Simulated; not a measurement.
**GdSe2: parallel and opposed starts**

Aim: find out whether GdSe2 carries moments, and which collinear order costs least.

Method: PBEsol with U = 6 eV on Gd f; plane-wave spin-polarised DFT, collinear, default PAW files, self-consistent single point.

### Step 1. Starting point

It takes space group P4/nmm (No. 129, tetragonal). The conventional cell has a = 4.091 Å, b = 4.091 Å, c = 8.395 Å, α = 90.00°, β = 90.00°, γ = 90.00°. Nearest to Gd lie 9 Se at 3.00 to 3.08 Å. Se has 4 Se at 2.89 Å and 4 Gd at 3.08 Å nearest. Nearest to Se lie 5 Gd at 3.00 Å. Farther neighbours and most contacts between anions are not listed.

Coordinates:

```cif
data_structure
_symmetry_space_group_name_H-M 'P 1'
_symmetry_Int_Tables_number 1
_cell_length_a 4.0907
_cell_length_b 4.0907
_cell_length_c 8.3954
_cell_angle_alpha 90.000
_cell_angle_beta 90.000
_cell_angle_gamma 90.000
_cell_volume 140.49
loop_
_atom_site_label
_atom_site_type_symbol
_atom_site_fract_x
_atom_site_fract_y
_atom_site_fract_z
_atom_site_occupancy
Gd1 Gd 0.00000 0.50000 0.72605 1
Gd2 Gd 0.50000 0.00000 0.27395 1
Se3 Se 0.00000 0.00000 0.00000 1
Se4 Se 0.50000 0.50000 0.00000 1
Se5 Se 0.00000 0.50000 0.36863 1
Se6 Se 0.50000 0.00000 0.63137 1
```

### Step 2. Run 1 (ferro ++)

The density is converged from the given moments; the state reached depends on that start.

All moments start parallel, the simplest order.

File input.yaml:

```yaml
crystal:
  lattice:
    - [4.09072184, 0.0, 0.0]
    - [0.0, 4.09072184, 0.0]
    - [0.0, 0.0, 8.39537485]
  atoms:
    - { symbol: Gd, position: [0.0, 0.5, 0.72605392], spin: 7.0 }
    - { symbol: Gd, position: [0.5, 0.0, 0.27394608], spin: 7.0 }
    - { symbol: Se, position: [0.0, 0.0, 0.0] }
    - { symbol: Se, position: [0.5, 0.5, 0.0] }
    - { symbol: Se, position: [0.0, 0.5, 0.36862916] }
    - { symbol: Se, position: [0.5, 0.0, 0.63137084] }
magnetization:
  spin_polarized: true
kpoints:
  mp_grid: { grid: [8, 8, 4] }
hamiltonian:
  xc: pbesol
  hubbard:
    sites: [{ species: Gd, l: f, u_eff: 6.0 }]
    projectors: ortho-atomic
scf:
  occupations: { method: fermi_dirac, width: 0.05 }
  lower_state_search: "off"
checkpoint:
  write: ground.run
  compress: false
  write_wavefunctions: false
  write_every: 100000
```

Launch:

```sh
dft run input.yaml --threads 4 --pin off --max-ram 8192MiB --backend cpu --events-out ev --progress --plain --runs-dir out
```

Numbers of over 12 decimals in the logs are rounded to 6 here.

Output:

```text
Engine: dft, aarch64-unknown-linux-gnu
Pseudopotentials: kind: paw
Pseudopotential: Gd, paw, valence charge 18, recommended cutoff 420 eV (normal), Gd.paw
Pseudopotential: Se, paw, valence charge 16, recommended cutoff 420 eV (normal), Se.paw
Functional definition: PBEsol
  exchange = pbesol_x
  correlation = pbesol_c
Crystal: 6 atoms, lattice volume = 140.488 Å³
Basis set: ecut = 420 eV, 2733 PW (Γ)
Bands: 69, of which v1, the nominal top of the filled ones, is band 50 counted from 1 (49 counted from 0)
Symmetry: 16 space group operations
Space group: P4/nmm (ITA 129), of the structure as read, at distance tolerance 5.2e-5 Å
Magnetic group: BNS 129.411 (UNI 1071), of the structure as read, at distance tolerance 5.2e-5 Å
k-points: 45 of 256
Non-local potential: Gd, projectors of the file, l = 0: 3, l = 1: 2, l = 2: 2, l = 3: 3
Non-local potential: Se, projectors of the file, l = 0: 2, l = 1: 2, l = 2: 3, l = 3: 1
PAW form: soft (Blöchl's): semilocal exchange-correlation on the pseudo side does not see the compensation charge
PAW frozen core: Gd, regenerated for the run's functional, and the local potential with it (the file was generated under x = pbe(κ = 0.804, μ = 0.219515), c = pbe(β = 0.066725))
PAW frozen core: Se, regenerated for the run's functional, and the local potential with it (the file was generated under x = pbe(κ = 0.804, μ = 0.219515), c = pbe(β = 0.066725))
PAW one-centre angular grid: Gd, 590 points (default); XC on 64 Gauss nodes
PAW one-centre angular grid: Se, 590 points (default); XC on 64 Gauss nodes
Initial density: superposition of atomic densities (chi_scale 0.1, normalization cell, long waves kept (reshape's long-wave potential 0.26 eV rms))
Starting moments: Σ|m| = 14 μB on 2 of 6 sites
Initial wavefunctions: pseudopotential atomic-orbital guess
Functional: x = pbesol(κ = 0.804, μ = 0.123457), c = pbesol(β = 0.046)
SCF iter   1: F=—  HF=-40168.697442 eV  |F-HF|=—  |Δ(HF+E_count)|=         —  Δρ=1.91e-1 (↑1.91e-1 ↓1.65e-1)  dr2=2.73e2  dr2_m=5.75e0  M=9.660 μB ∫|m|=9.837 μB  β_m=0.30  ethr=3.10e-3  ⟨swp⟩=5.8  Hψ=21530  notcnv=0  defer=5
preconditioner: auto → Kerker (q_TF=auto, 2.578 Å⁻¹)  [metal: Δε(μ)=0.000 eV  Ē_g=10.454 eV  σ=0.050 eV  W_gap=0.00  n_scr=38 (ndim 8)  ℏωp=22.2 eV  f_vac=0.000  D(μ)=52.88/eV (n_scr^D=1366)]
spin=Collinear: Kerker preconditioning applied to the charge; magnetization (m = ρ↑ − ρ↓) channel mixes plain (no charge-response kernel on spin).
SCF iter   2: F=—  HF=-40172.359967 eV  |F-HF|=—  |Δ(HF+E_count)|=    3.66e0  Δρ=2.25e-1 (↑8.78e-2 ↓2.25e-1)  dr2=2.40e1  dr2_m=3.05e1  M=14.208 μB ∫|m|=14.806 μB  β_m=1.00  ethr=3.10e-3  ⟨swp⟩=7.0  Hψ=16414  notcnv=0  defer=590
SCF iter   3: F=—  HF=-40154.527104 eV  |F-HF|=—  |Δ(HF+E_count)|=    1.78e1  Δρ=6.26e-2 (↑1.74e-2 ↓6.26e-2)  dr2=8.15e0  dr2_m=9.82e-1  M=14.161 μB ∫|m|=14.863 μB  β_m=1.00  ethr=3.10e-3  ⟨swp⟩=4.9  Hψ=16343  notcnv=0  defer=456
SCF iter   4: F=—  HF=-40159.575496 eV  |F-HF|=—  |Δ(HF+E_count)|=    5.05e0  Δρ=9.73e-2 (↑2.35e-2 ↓9.73e-2)  dr2=3.03e1  dr2_m=2.06e0  M=12.307 μB ∫|m|=12.611 μB  β_m=0.30  ethr=3.10e-3  ⟨swp⟩=4.5  Hψ=16259  notcnv=0  defer=583
SCF iter   5: F=—  HF=-40159.964854 eV  |F-HF|=—  |Δ(HF+E_count)|=   3.89e-1  Δρ=3.21e-2 (↑2.81e-2 ↓3.21e-2)  dr2=5.97e-1  dr2_m=1.10e0  M=13.996 μB ∫|m|=14.465 μB  β_m=1.00  ethr=3.10e-3  ⟨swp⟩=3.7  Hψ=10753  notcnv=0  defer=589
SCF iter   6: F=—  HF=-40160.099488 eV  |F-HF|=—  |Δ(HF+E_count)|=   1.35e-1  Δρ=5.48e-3 (↑5.48e-3 ↓5.44e-3)  dr2=6.01e-1  dr2_m=4.89e-4  M=14.053 μB ∫|m|=14.500 μB  β_m=1.00  ethr=5.97e-4  ⟨swp⟩=3.9  Hψ=12514  notcnv=0  defer=423
SCF iter   7: F=—  HF=-40161.255677 eV  |F-HF|=—  |Δ(HF+E_count)|=    1.16e0  Δρ=1.28e-2 (↑1.28e-2 ↓6.34e-3)  dr2=7.38e-1  dr2_m=2.82e-2  M=14.065 μB ∫|m|=14.532 μB  β_m=1.00  ethr=5.97e-4  ⟨swp⟩=3.5  Hψ=11240  notcnv=0  defer=480
SCF iter   8: F=—  HF=-40161.901099 eV  |F-HF|=—  |Δ(HF+E_count)|=   6.45e-1  Δρ=1.73e-2 (↑1.73e-2 ↓5.40e-3)  dr2=7.97e-1  dr2_m=6.30e-2  M=14.054 μB ∫|m|=14.517 μB  β_m=1.00  ethr=5.97e-4  ⟨swp⟩=2.5  Hψ=10294  notcnv=0  defer=523
SCF iter   9: F=—  HF=-40162.261593 eV  |F-HF|=—  |Δ(HF+E_count)|=   3.60e-1  Δρ=1.66e-2 (↑1.66e-2 ↓4.49e-3)  dr2=7.59e-1  dr2_m=5.64e-2  M=14.034 μB ∫|m|=14.481 μB  β_m=1.00  ethr=5.97e-4  ⟨swp⟩=2.6  Hψ=10502  notcnv=0  defer=518
SCF iter  10: F=—  HF=-40162.259892 eV  |F-HF|=—  |Δ(HF+E_count)|=   1.70e-3  Δρ=1.48e-2 (↑1.48e-2 ↓2.38e-3)  dr2=4.59e-1  dr2_m=6.79e-2  M=14.036 μB ∫|m|=14.484 μB  β_m=1.00  ethr=5.97e-4  ⟨swp⟩=2.6  Hψ=7833  notcnv=0  defer=519
[...]
spin-set hold released at iteration 12 (site moments contracting): the magnetisation degrees of freedom join the quasi-Newton model from the next iteration; the mixer history was flushed
SCF iter  13: F=—  HF=-40162.199650 eV  |F-HF|=—  |Δ(HF+E_count)|=   3.61e-2  Δρ=6.62e-3 (↑6.62e-3 ↓1.14e-3)  dr2=1.05e-1  dr2_m=1.27e-2  M=14.024 μB ∫|m|=14.486 μB  β_m=0.51  ethr=2.30e-4  ⟨swp⟩=2.9  Hψ=9094  notcnv=0  defer=516
SCF iter  14: F=—  HF=-40162.172222 eV  |F-HF|=—  |Δ(HF+E_count)|=   2.74e-2  Δρ=1.74e-3 (↑1.74e-3 ↓7.11e-4)  dr2=1.91e-2  dr2_m=5.24e-4  M=14.018 μB ∫|m|=14.483 μB  β_m=0.55  ethr=1.05e-4  ⟨swp⟩=3.0  Hψ=9840  notcnv=0  defer=504
SCF iter  15: F=—  HF=-40162.167370 eV  |F-HF|=—  |Δ(HF+E_count)|=   4.85e-3  Δρ=4.20e-4 (↑4.05e-4 ↓4.20e-4)  dr2=4.35e-3  dr2_m=3.16e-5  M=14.014 μB ∫|m|=14.481 μB  β_m=0.78  ethr=1.91e-5  ⟨swp⟩=2.7  Hψ=9980  notcnv=0  defer=490
SCF iter  16: F=—  HF=-40162.167148 eV  |F-HF|=—  |Δ(HF+E_count)|=   2.21e-4  Δρ=1.64e-4 (↑1.16e-4 ↓1.64e-4)  dr2=7.03e-4  dr2_m=4.32e-6  M=14.011 μB ∫|m|=14.479 μB  β_m=0.89  ethr=4.35e-6  ⟨swp⟩=2.4  Hψ=9597  notcnv=0  defer=485
SCF iter  17: F=—  HF=-40162.167045 eV  |F-HF|=—  |Δ(HF+E_count)|=   1.03e-4  Δρ=6.78e-5 (↑6.76e-5 ↓6.78e-5)  dr2=2.00e-4  dr2_m=2.66e-8  M=14.010 μB ∫|m|=14.478 μB  β_m=0.86  ethr=7.03e-7  ⟨swp⟩=2.2  Hψ=9562  notcnv=0  defer=485
SCF iter  18: F=—  HF=-40162.167010 eV  |F-HF|=—  |Δ(HF+E_count)|=   3.50e-5  Δρ=4.56e-5 (↑3.92e-5 ↓4.56e-5)  dr2=4.51e-5  dr2_m=3.25e-7  M=14.009 μB ∫|m|=14.478 μB  β_m=0.90  ethr=2.00e-7  ⟨swp⟩=2.0  Hψ=9399  notcnv=0  defer=485
SCF iter  19: F=—  HF=-40162.166995 eV  |F-HF|=—  |Δ(HF+E_count)|=   1.50e-5  Δρ=1.11e-5 (↑1.07e-5 ↓1.11e-5)  dr2=1.50e-6  dr2_m=7.55e-10  M=14.009 μB ∫|m|=14.478 μB  β_m=0.95  ethr=4.51e-8  ⟨swp⟩=2.0  Hψ=9494  notcnv=0  defer=487
SCF iter  20: F=—  HF=-40162.166995 eV  |F-HF|=—  |Δ(HF+E_count)|=   4.06e-8  Δρ=5.20e-6 (↑5.11e-6 ↓5.20e-6)  dr2=2.13e-7  dr2_m=1.43e-9  M=14.009 μB ∫|m|=14.478 μB  β_m=0.98  ethr=1.50e-9  ⟨swp⟩=2.0  Hψ=10093  notcnv=0  defer=487
SCF iter  21: F=—  HF=-40162.166995 eV  |F-HF|=—  |Δ(HF+E_count)|=   1.60e-8  Δρ=3.78e-6 (↑3.78e-6 ↓1.71e-6)  dr2=4.77e-8  dr2_m=3.06e-9  M=14.009 μB ∫|m|=14.478 μB  β_m=0.81  ethr=1.00e-10  ⟨swp⟩=10.9  Hψ=27060  notcnv=0
SCF iter  22: F=-40162.166995 eV  HF=-40162.166995 eV  |F-HF|=4.29e-10  |Δ(HF+E_count)|=   4.21e-8  Δρ=7.00e-7 (↑7.00e-7 ↓6.64e-7)  dr2=3.13e-9  dr2_m=1.43e-11  M=14.009 μB ∫|m|=14.478 μB  ethr=4.77e-11  ⟨swp⟩=3.0  Hψ=14352  notcnv=0
SCF 1 converged in 22 iterations: F = -40162.166995 eV  dr2 = 3.13e-9
  greatest PAW one-centre occupation: 1.000 electrons in one spin orbital (limit 2), on the Se atom at site 3 (counted from 0), in its partial waves of l = 2
SCF converged after 22 iterations
Magnetization: 14.0090 μB (57.0045 up, 42.9955 down)
Absolute magnetization: 14.4671 μB (∫|ρ↑−ρ↓|, with the PAW one-centre terms)
Spin contamination: 0.0567 ħ² per cell (⟨S²⟩ above its minimum at these occupations)
Per-site moments (μB) at R_I (Å): [(7.031762, 1.237422), (7.031762, 1.237422), (-0.037308, 1.193188), (-0.037308, 1.193188), (-0.062557, 1.237422), (-0.062557, 1.237422)]
Free energy (F): -40162.166995 eV
Harris-Foulkes:  -40162.166995 eV  (|F-HF|=4.29e-10)
Internal energy: -40162.158640 eV  (E = F + TS)
E sigma→0 (E₀):  -40162.162817 eV
Entropy (-TS):   -0.008355 eV (-1.393 meV/atom)
Fermi energy:    12.301522 eV
--- Per-component energies (eV) ---
  E_band       = -1419.039971
  E_kinetic    = 1283.442061
  E_local      = -12639.290872  (includes V_loc(G=0)·N_el)
  E_nonlocal   = -1793.612912
  E_hartree    = 6005.474982
  E_xc         = -880.958497
  E_vxc        = -902.847865  (∫ρ·V_xc dr)
  E_hubbard    = 0.280842  (on-site DFT+U / exact-exchange correction)
  E_vhub       = -41.635693  (the Hubbard potential's part of the band-sum identity)
  E_paw        = -20161.728179  (= ΣΔE_a)
  E_vpaw       = 663.957517  (= ΣTr[D̂ρ^β])
  E_aug_tail   = -0.002415  (compensation charges beyond the density's cutoff)
  E_ewald      = -11981.119792
  E_core_change = 5.356143  (= ΣΔE_core)
  E_smearing   = -0.008355  (= −TS)
  E_closure    = 0.000000  (closes the sum)
  Σ components = -40162.166995   (vs F -40162.166995, Δ=0.00e0)
Occupation matrices written to <dir>
```

The job ended after 38 s (4 threads of Arm Neoverse V1, shared host; peak memory 1.1 GiB; 2.4 min of CPU time).

Site moment by atom:

```
atom  site moment (μB)
 Gd1              7.03
 Gd2              7.03
 Se3             -0.04
 Se4             -0.04
 Se5             -0.06
 Se6             -0.06
```

The run ends ferromagnetic, with moments up to 7.03 μB.

### Step 3. Order 2, typed as antiferro q=(1/2,1/2,0) +−+−

Wavevectors q are in fractions of the reciprocal vectors of the first cell as typed.

Now an order with opposed moments, at the same cutoff and smearing.

The cell is doubled to 12 atoms to hold this order.

input.yaml, the sections that differ from step 2:

```yaml
crystal:
  lattice:
    - [8.18144368, 0.0, 0.0]
    - [4.09072184, 4.09072184, 0.0]
    - [0.0, 0.0, 8.39537485]
  atoms:
    - { symbol: Gd, position: [0.75, 0.5, 0.72605392], spin: 7.0 }
    - { symbol: Gd, position: [0.25, 0.5, 0.72605392], spin: -7.0 }
    - { symbol: Gd, position: [0.25, 0.0, 0.27394608], spin: 7.0 }
    - { symbol: Gd, position: [0.75, 0.0, 0.27394608], spin: -7.0 }
    - { symbol: Se, position: [0.0, 0.0, 0.0] }
    - { symbol: Se, position: [0.5, 0.0, 0.0] }
    - { symbol: Se, position: [0.0, 0.5, 0.0] }
    - { symbol: Se, position: [0.5, 0.5, 0.0] }
    - { symbol: Se, position: [0.75, 0.5, 0.36862916] }
    - { symbol: Se, position: [0.25, 0.5, 0.36862916] }
    - { symbol: Se, position: [0.25, 0.0, 0.63137084] }
    - { symbol: Se, position: [0.75, 0.0, 0.63137084] }
kpoints:
  mp_grid: { grid: [4, 8, 4] }
# magnetization, hamiltonian, scf, checkpoint: as in step 2
```

Output:

```text
[...]
Crystal: 12 atoms, lattice volume = 280.976 Å³
Basis set: ecut = 420 eV, 5521 PW (Γ)
Bands: 137, of which v1, the nominal top of the filled ones, is band 100 counted from 1 (99 counted from 0)
Symmetry: 8 space group operations
[...]
k-points: 39 of 128
[...]
Starting moments: Σ|m| = 28 μB on 4 of 12 sites
Starting magnetic order: antiferromagnet; a translation exchanges its spin sublattices: spin-degenerate at every k-point
[...]
SCF iter   1: F=—  HF=-80337.604147 eV  |F-HF|=—  |Δ(HF+E_count)|=         —  Δρ=1.76e-1 (↑1.76e-1 ↓1.76e-1)  dr2=5.30e2  dr2_m=1.18e1  M=0.000 μB ∫|m|=19.189 μB  β_m=0.30  ethr=3.10e-3  ⟨swp⟩=4.6  Hψ=16431  notcnv=0  defer=461
[...]
SCF iter  22: F=-80324.331690 eV  HF=-80324.331690 eV  |F-HF|=7.20e-9  |Δ(HF+E_count)|=   5.15e-8  Δρ=6.60e-7 (↑6.60e-7 ↓6.60e-7)  dr2=5.86e-9  dr2_m=1.20e-10  M=0.000 μB ∫|m|=28.703 μB  ethr=5.00e-11  ⟨swp⟩=12.1  Hψ=27058  notcnv=0
SCF 1 converged in 22 iterations: F = -80324.331690 eV  dr2 = 5.86e-9
[...]
SCF converged after 22 iterations
Magnetization: 0.0000 μB (100.0000 up, 100.0000 down)
Absolute magnetization: 28.7043 μB (∫|ρ↑−ρ↓|, with the PAW one-centre terms)
[...]
Per-site moments (μB) at R_I (Å): [(7.032687, 1.237422), (-7.032687, 1.237422), (7.032687, 1.237422), (-7.032687, 1.237422), (-1.1670729777151419e-16, 1.193188), (8.158040693101694e-17, 1.193188), (-2.338978286785149e-16, 1.193188), (2.7670270602558105e-16, 1.193188), (-0.010143, 1.237422), (0.010143, 1.237422), (-0.010143, 1.237422), (0.010143, 1.237422)]
Free energy (F): -80324.331690 eV
[...]
Internal energy: -80324.315170 eV  (E = F + TS)
E sigma→0 (E₀):  -80324.323430 eV
Entropy (-TS):   -0.016520 eV (-1.377 meV/atom)
Fermi energy:    12.307776 eV
[...]
Occupation matrices written to <dir>
```

Elapsed: 62 s, on 4 threads; peak memory 2.7 GiB.

Site moment by atom:

```
atom  site moment (μB)
 Gd1              7.03
 Gd2             -7.03
 Gd3              7.03
 Gd4             -7.03
 Se5              0.00
 Se6              0.00
 Se7              0.00
 Se8              0.00
 Se9             -0.01
Se10              0.01
Se11             -0.01
Se12              0.01
```

The run ends antiferromagnetic, with moments up to 7.03 μB, 0.192 meV an atom above the first run in free energy.

### Step 4. Start 3: antiferro +−

A self-consistent run from these starting moments shows which magnetic state they lead to.

input.yaml, the sections that differ from step 3:

```yaml
crystal:
  lattice:
    - [4.09072184, 0.0, 0.0]
    - [0.0, 4.09072184, 0.0]
    - [0.0, 0.0, 8.39537485]
  atoms:
    - { symbol: Gd, position: [0.0, 0.5, 0.72605392], spin: 7.0 }
    - { symbol: Gd, position: [0.5, 0.0, 0.27394608], spin: -7.0 }
    - { symbol: Se, position: [0.0, 0.0, 0.0] }
    - { symbol: Se, position: [0.5, 0.5, 0.0] }
    - { symbol: Se, position: [0.0, 0.5, 0.36862916] }
    - { symbol: Se, position: [0.5, 0.0, 0.63137084] }
kpoints:
  mp_grid: { grid: [8, 8, 4] }
# magnetization, hamiltonian, scf, checkpoint: as in step 3
```

Output:

```text
[...]
Crystal: 6 atoms, lattice volume = 140.488 Å³
Basis set: ecut = 420 eV, 2733 PW (Γ)
Bands: 69, of which v1, the nominal top of the filled ones, is band 50 counted from 1 (49 counted from 0)
Symmetry: 8 space group operations
[...]
k-points: 45 of 256 (time reversal used)
[...]
Starting moments: Σ|m| = 14 μB on 2 of 6 sites
[...]
Per-site moments (μB) at R_I (Å): [(7.032825, 1.237422), (-7.032825, 1.237422), (1.2659908501240373e-9, 1.193188), (1.265990379228679e-9, 1.193188), (0.028376, 1.237422), (-0.028376, 1.237422)]
Free energy (F): -40162.164602 eV
[...]
Internal energy: -40162.156333 eV  (E = F + TS)
E sigma→0 (E₀):  -40162.160468 eV
Entropy (-TS):   -0.008269 eV (-1.378 meV/atom)
Fermi energy:    12.312047 eV
[...]
Occupation matrices written to <dir>
[key lines of the parts left out:]
SCF converged after 21 iterations
Magnetization: 0.0000 μB (50.0000 up, 50.0000 down)
```

Elapsed: 54 s, on 4 threads; peak memory 1 GiB.

Site moment by atom:

```
atom  site moment (μB)
 Gd1              7.03
 Gd2             -7.03
 Se3              0.00
 Se4              0.00
 Se5              0.03
 Se6             -0.03
```

The run ends antiferromagnetic, with moments up to 7.03 μB, 0.399 meV an atom above the first run in free energy.

### Step 5. Order 4, typed as antiferro q=(0,1/2,0) +−+−

The cell is doubled to 12 atoms to hold this order.

input.yaml, the sections that differ from step 4:

```yaml
crystal:
  lattice:
    - [4.09072184, 0.0, 0.0]
    - [0.0, 8.18144368, 0.0]
    - [0.0, 0.0, 8.39537485]
  atoms:
    - { symbol: Gd, position: [0.0, 0.25, 0.72605392], spin: 7.0 }
    - { symbol: Gd, position: [0.0, 0.75, 0.72605392], spin: -7.0 }
    - { symbol: Gd, position: [0.5, 0.0, 0.27394608], spin: 7.0 }
    - { symbol: Gd, position: [0.5, 0.5, 0.27394608], spin: -7.0 }
    - { symbol: Se, position: [0.0, 0.0, 0.0] }
    - { symbol: Se, position: [0.0, 0.5, 0.0] }
    - { symbol: Se, position: [0.5, 0.25, 0.0] }
    - { symbol: Se, position: [0.5, 0.75, 0.0] }
    - { symbol: Se, position: [0.0, 0.25, 0.36862916] }
    - { symbol: Se, position: [0.0, 0.75, 0.36862916] }
    - { symbol: Se, position: [0.5, 0.0, 0.63137084] }
    - { symbol: Se, position: [0.5, 0.5, 0.63137084] }
kpoints:
  mp_grid: { grid: [8, 4, 4] }
# magnetization, hamiltonian, scf, checkpoint: as in step 4
```

Output:

```text
[...]
Crystal: 12 atoms, lattice volume = 280.976 Å³
Basis set: ecut = 420 eV, 5487 PW (Γ)
Bands: 137, of which v1, the nominal top of the filled ones, is band 100 counted from 1 (99 counted from 0)
Symmetry: 4 space group operations
[...]
k-points: 50 of 128
[...]
Starting moments: Σ|m| = 28 μB on 4 of 12 sites
[...]
Free energy (F): -80324.342096 eV
[...]
Internal energy: -80324.325557 eV  (E = F + TS)
E sigma→0 (E₀):  -80324.333827 eV
Entropy (-TS):   -0.016539 eV (-1.378 meV/atom)
Fermi energy:    12.308421 eV
[...]
Occupation matrices written to <dir>
[key lines of the parts left out:]
SCF converged after 22 iterations
Magnetization: 0.0000 μB (100.0000 up, 100.0000 down)
```

It took 84 s on 4 threads; peak memory 3.2 GiB.

The run ends antiferromagnetic, with moments up to 7.04 μB, 0.676 meV an atom below the first run in free energy.

[end of part 1 of 2]

[Logs and program files are shortened in this print: banners, set-up blocks, solver, clock and traceback lines can be left out without a mark of their own.]

[Logs are printed without paths, hosts, clocks, repeated set-up lines and the standing remarks that a program may print on its own settings, such as how far it seeks lower states.]

[Hosts, paths, dates, database ids (printed as entryN), source tags and the programs' standing remarks are cut or masked in the printed files.]

[Where a cell is said to come from a database of computed structures, the database is the Materials Project.]
